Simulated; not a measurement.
Computed results, one entry a study.

### V3Au: parallel and opposed starts

The structure is cubic, space group Pm-3n (No. 223). Conventional cell: a = 4.853 Å, b = 4.853 Å, c = 4.853 Å, α = 90.00°, β = 90.00°, γ = 90.00°. Nearest to V lie 2 V at 2.43 Å and 4 Au at 2.71 Å. Nearest to Au lie 12 V at 2.71 Å. Farther neighbours are not listed.

```
V Au
1.0
     4.85319    0.00000    0.00000
     0.00000    4.85319    0.00000
     0.00000    0.00000    4.85319
V Au
6 2
Direct
  0.50000 0.25000 0.00000
  0.50000 0.75000 0.00000
  0.25000 0.00000 0.50000
  0.75000 0.00000 0.50000
  0.00000 0.50000 0.25000
  0.00000 0.50000 0.75000
  0.50000 0.50000 0.50000
  0.00000 0.00000 0.00000
```

```yaml
method: PBEsol; plane-wave spin-polarised DFT, collinear, default PAW files, self-consistent single point (and 2 further levels or steps)
program: unnamed code
settings_of_one_run: cutoff 420 eV, 8×8×8 k-mesh, Fermi-Dirac occupations, smearing width 0.05 eV, search for lower states off, start orbitals atoms, PAW set soft 2
cost: 5 runs, 34 min in all on 4 threads of Intel Xeon Platinum 8375C at 2.90GHz (Ice Lake), shared host (the runs of this entry)
notes: In doubt: warnings of the run leave room for a lower electronic state (in some of the runs), so energies may not be the lowest and differences between runs may mislead. The run is spin-polarised, with a total moment of 1.21 μB a cell. Functional: PBEsol. Moments collapse or turn in other orders of this system. The cell is a computed entry of a database, at its computed volume; whether it is the phase that this substance takes at low temperature was not checked, so the results belong to this structure alone. The program’s own search for lower states was off in the run that this rests on.
lowest_state_found: ferromagnetic (initial ferro ++++++)
largest_site_moment_in_that_state: 0.152 μB
net_moment_a_cell_in_that_state: 1.21 μB
next_state: non-magnetic, 0.173 meV a magnetic atom higher
```

Of the runs that finished, the ferromagnetic state from the start «ferro ++++++» lies lowest, with moments up to 0.152 μB, 0.17 meV a magnetic atom below the next, a non-magnetic state. That difference is the free energy gained by forming the moments at this smearing; at zero width it is larger.

[Logs and program files are shortened in this print: banners, set-up blocks, solver, clock and traceback lines can be left out without a mark of their own.]

[Logs are printed without paths, hosts, clocks, repeated set-up lines and the standing remarks that a program may print on its own settings, such as how far it seeks lower states.]

[Hosts, paths, dates, database ids (printed as entryN), source tags and the programs' standing remarks are cut or masked in the printed files.]

[Where a cell is said to come from a database of computed structures, the database is the Materials Project.]
